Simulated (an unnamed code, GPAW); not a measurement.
# Energy-loss spectra of CdClF (model structure) at finite momentum

What would EELS show for CdClF (model structure) at finite q? The cell was made here by substitution or stacking, whether or not such a phase is known. The cell is first relaxed with the unnamed code.

Method: DFT, revPBE, plane-wave PAW (GPAW data sets), scalar-relativistic, RPA, finite momentum transfer, in GPAW 26.7.0.

Report form: the programs' logs are mostly left out.

**1. Set-up**

The cell holds 3 atoms: 1 Cd, 1 Cl and 1 F. Cell: a = 3.603 Å, b = 3.603 Å, c = 28.881 Å, α = 90.0°, β = 90.0°, γ = 90.0°. The Cl of the upper face replaced by F in a single layer of CdCl2. Vacuum lies along c. The height across the vacuum is the one that the program set for its solve, not the one typed.

**2. Relaxation**

The structure was built or cut out here, so it is relaxed before any spectrum is computed.

This step: DFT, revPBE, plane-wave PAW, default files, scalar-relativistic, relaxation (unnamed code).

input.yaml reads:

```yaml
crystal:
  lattice:
    - [3.60258843, 0.0, 0.0]
    - [0.0, 3.60258843, 0.0]
    - [0.0, 0.0, 18.87485745]
  atoms:
    - { symbol: Cd, position: [0.0, 0.0, 0.5] }
    - { symbol: Cl, position: [0.5, 0.0, 0.43270721] }
    - { symbol: F, position: [0.0, 0.5, 0.56729279] }
  periodic: [true, true, false]
kpoints:
  mp_grid: { grid: [6, 6, 1] }
scf:
  occupations: { method: fermi_dirac, width: 0.05 }
hamiltonian:
  xc: revpbe
output:
  forces: true
  stress: true
relax:
  f_tol: 0.02
  max_steps: 50
  cell: {}
```

Launch:

```
$ dft run input.yaml --threads 1 --pin off --max-ram 4096MiB --backend cpu --events-out ev --progress --plain --runs-dir out
```

Wall time 2.2 min (1 thread of Arm Neoverse V1, shared host); peak memory 0.56 GiB.

With the open boundary the program solves in a cell lengthened to 28.9 Å along the normal; volumes below are of that cell.

Relaxation path:

```csv
step,energy less that of the first step (eV),largest force component (eV/Å),volume (Å³)
1,0.0000,4.4262,374.83
2,-0.8624,1.1931,401.52
3,-0.9747,0.3301,418.99
4,-0.9973,0.0035,434.06
5,-0.9982,0.0369,438.78
6,-0.9984,0.0097,439.78
7*,-1.0468,0.0100,439.78
8,-1.0591,0.0162,453.21
9,-1.0610,0.0128,469.51
10*,-1.0703,0.0134,469.51
11,-1.0700,0.0056,472.37
12*,-1.0706,0.0056,472.37
```

Relaxation steps marked * repeat the geometry before them on a plane-wave basis chosen anew for their cell, so energy and pressure can jump there.

The run keeps the 4 symmetry operations that it works with, so distortions that break them were not tested.

```csv
cell as run,before,after,change
a (Å),3.603,4.212,+16.9 %
b (Å),3.603,3.883,+7.8 %
```

The atoms that moved most (Å, along periodic axes as changes of fractional coordinates times the final cell, across vacuum about the mean position):

```
atom     dx     dy      dz  length
  F3  0.000  0.000  -0.144   0.144
 Cd1  0.000  0.000   0.131   0.131
 Cl2  0.000  0.000   0.013   0.013
```

Final coordinates:

```xyz
3
Lattice="4.2119 0.0000 0.0000 0.0000 3.8832 0.0000 0.0000 0.0000 28.8806" Properties=species:S:1:pos:R:3
Cd    0.0000    0.0000    9.5681
Cl    2.1060    0.0000    8.1803
F     0.0000    1.9416   10.5638
```

The relaxation ends with a largest force component of 0.0056 eV/Å.

**3. Ground state**

The self-consistent density comes first; it also tells whether there is a gap, which decides the occupations and the need for a Drude term.

This step: DFT, revPBE, plane-wave PAW (GPAW data sets), scalar-relativistic, ground state (GPAW 26.7.0).

The cell differs from the one that the last finished run ended in (c 28.881 → 18.875 Å).

gs.py reads:

```python
from ase import Atoms
from ase.dft.bandgap import bandgap
from gpaw import GPAW, PW, FermiDirac

atoms = Atoms(['Cd', 'Cl', 'F'],
              cell=[[4.211946322900, 0.000000000000, 0.000000000000],
                    [0.000000000000, 3.883231615500, 0.000000000000],
                    [0.000000000000, 0.000000000000, 18.874857450000]],
              scaled_positions=[[0.000000000000, 0.000000000000, 0.510386034800],
                                [0.500000000000, 0.000000000000, 0.436860714400],
                                [0.000000000000, 0.500000000000, 0.563139285600]],
              pbc=[True, True, False])
atoms.calc = GPAW(mode=PW(400), xc='revPBE', kpts={'size': (5, 6, 1), 'gamma': True},
                  occupations=FermiDirac(0.05), maxiter=150, txt='gs.txt')
print('energy (eV)', atoms.get_potential_energy())
print('Fermi level (eV)', atoms.calc.get_fermi_level())
print('valence electrons', atoms.calc.get_number_of_electrons())
print('gap (eV)', bandgap(atoms.calc, output=None)[0])
print('direct gap (eV)', bandgap(atoms.calc, direct=True, output=None)[0])
atoms.calc.write('gs.gpw')
```

Launch:

```
$ OMP_NUM_THREADS=1 python gs.py
```

Read-outs, printed or worked out from the files:

```
energy                 : -7.233 eV
Fermi energy           : -4.377 eV
gap on the k-mesh      : 3.230 eV
direct gap on the mesh : 3.293 eV
electrons              : 26
```

There is a gap, 3.23 eV on this mesh (points off the mesh can give less).

**4. Bands for the response**

At the fixed density, many empty bands are solved on the mesh of the response, since the spectrum sums over them.

This step: DFT, revPBE, plane-wave PAW (GPAW data sets), scalar-relativistic, bands at fixed density (GPAW 26.7.0).

nscf.py reads:

```python
from ase.dft.bandgap import bandgap
from gpaw import GPAW, FermiDirac

calc = GPAW('gs.gpw').fixed_density(kpts={'size': (18, 18, 1), 'gamma': True}, nbands=65, convergence={'bands': 59},
                                    occupations=FermiDirac(0.001), txt='nscf.txt')
print('gap (eV)', bandgap(calc, output=None)[0])
print('direct gap (eV)', bandgap(calc, direct=True, output=None)[0])
print('top band over the Fermi level (eV)', min(calc.get_eigenvalues(kpt=k)[58] for k in range(len(calc.get_ibz_k_points()))) - calc.get_fermi_level())
calc.write('full.gpw', mode='all')
```

Launch:

```
$ OMP_NUM_THREADS=1 python nscf.py
```

This step gave:

```
gap on the k-mesh : 3.223 eV
```

**5. Loss at finite momentum**

At finite momentum transfer the loss function −Im 1/ε shows plasmons and single-particle transitions.

This step: DFT, revPBE, plane-wave PAW (GPAW data sets), scalar-relativistic, RPA, finite momentum transfer (GPAW 26.7.0).

eels.py reads:

```python
import numpy as np
from gpaw.response.df import DielectricFunction

df = DielectricFunction('full.gpw', frequencies={'type': 'nonlinear', 'domega0': 0.03, 'omega2': 8},
                        ecut=50,
                        eta=0.1,
                        nbands=59,
                        truncation='2D',
                        txt='df.txt')
for i, q_c in enumerate([[0.0555555556, 0.0000000000, 0.0000000000], [0.1111111111, 0.0000000000, 0.0000000000], [0.2222222222, 0.0000000000, 0.0000000000], [0.3333333333, 0.0000000000, 0.0000000000], [0.5000000000, 0.0000000000, 0.0000000000]]):
    df.get_eels_spectrum(xc='RPA', q_c=np.array(q_c), filename=f'eels_{i}.csv')
```

Launch:

```
$ OMP_NUM_THREADS=1 python eels.py
```

Numbers from this step:

```
centre of weight of the strongest loss peak in the window : 10.57 eV
```

The loss function −Im 1/ε(q,E) has structure finer than the step of the table below, so its rows give means over 0.5 eV, whole bins alone (the curve runs from 0 to 19.0 eV). Peaks (eV: height): q = 0.08 Å⁻¹ 5.92: 0.448, 8.77: 0.462, 10.74: 0.514, 13.51: 0.333; q = 0.17 Å⁻¹ 5.92: 0.307, 8.89: 0.365, 10.95: 0.423, 13.51: 0.331; q = 0.33 Å⁻¹ 6.44: 0.182, 9.02: 0.261, 11.79: 0.347, 13.51: 0.287; q = 0.50 Å⁻¹ 9.42: 0.179, 11.79: 0.280, 13.51: 0.244, 17.61: 0.218; q = 0.75 Å⁻¹ 7.15: 0.120, 11.79: 0.201, 13.43: 0.180, 17.72: 0.188.

The momentum lies along (1.00, 0.00, 0.00); shown as far as the bands summed reach, 19 eV; for a sheet the height is as the program scales it. Loss function −Im 1/ε(q,E) against energy loss; means over each step:

```
energy loss (eV)  q = 0.08 Å⁻¹  q = 0.17 Å⁻¹  q = 0.33 Å⁻¹  q = 0.50 Å⁻¹  q = 0.75 Å⁻¹
             0.5        6.1e-4        4.2e-4        2.5e-4        1.8e-4        1.2e-4
             1.0       0.00128        8.8e-4        5.3e-4        3.7e-4        2.5e-4
             1.5       0.00209       0.00143        8.4e-4        5.8e-4        3.9e-4
             2.0       0.00320       0.00215       0.00125        8.5e-4        5.7e-4
             2.5       0.00496       0.00325       0.00182       0.00122        8.1e-4
             3.0       0.00844       0.00531       0.00280       0.00183       0.00120
             3.5        0.0212        0.0118       0.00525       0.00322       0.00214
             4.0         0.148        0.0773        0.0252        0.0107       0.00759
             4.5         0.241         0.149        0.0773        0.0443        0.0232
             5.0         0.269         0.169        0.0976        0.0674        0.0398
             5.5         0.358         0.223         0.119        0.0818        0.0532
             6.0         0.391         0.282         0.138        0.0769        0.0494
             6.5         0.286         0.224         0.172         0.112        0.0554
             7.0         0.305         0.230         0.153         0.142        0.0991
             7.5         0.224         0.174         0.109        0.0697        0.0591
             8.0         0.245         0.167        0.0920        0.0599        0.0383
             8.5         0.383         0.268         0.150         0.102        0.0757
             9.0         0.425         0.346         0.239         0.161         0.103
             9.5         0.370         0.306         0.221         0.170        0.1000
            10.0         0.333         0.271         0.191         0.146        0.0981
            10.5         0.403         0.306         0.195         0.148         0.103
            11.0         0.481         0.418         0.275         0.183         0.119
            11.5         0.425         0.416         0.332         0.255         0.171
            12.0         0.315         0.331         0.312         0.257         0.184
            12.5         0.269         0.270         0.248         0.217         0.159
            13.0         0.264         0.251         0.218         0.189         0.152
            13.5         0.319         0.311         0.270         0.230         0.175
            14.0         0.294         0.300         0.268         0.226         0.175
            14.5         0.245         0.261         0.247         0.205         0.153
            15.0         0.205         0.214         0.206         0.178         0.136
            15.5         0.193         0.202         0.199         0.179         0.143
            16.0         0.197         0.203         0.203         0.190         0.153
            16.5         0.196         0.205         0.203         0.195         0.167
            17.0         0.187         0.196         0.199         0.191         0.165
            17.5         0.200         0.212         0.219         0.209         0.180
            18.0         0.170         0.185         0.201         0.202         0.183
            18.5         0.157         0.169         0.183         0.185         0.173
```

**6. Summary of results**

| Property | Result |
| --- | --- |
| centre of weight of the strongest loss peak in the window (loss at finite momentum, q = 0.08 per Å) | 10.6 eV |

**Reading.** At q = 0.08 Å⁻¹ the loss function has distinct maxima near 5.9 eV, 8.8 eV, 10.8 eV and 13.5 eV. Heights and fine structure depend on the k-mesh and the broadening typed. The window ends at 19 eV, and stronger loss can lie above it. Excitons are missing, and the revPBE gap shifts the onset of loss.

[Machine, clock and banner lines and Python warnings are left out of the logs.]

[Logs are printed without paths, hosts, clocks, repeated set-up lines and the standing remarks that a program may print on its own settings, such as how far it seeks lower states.]

[Hosts, paths, dates, database ids (printed as entryN), source tags and the programs' standing remarks are cut or masked in the printed files.]
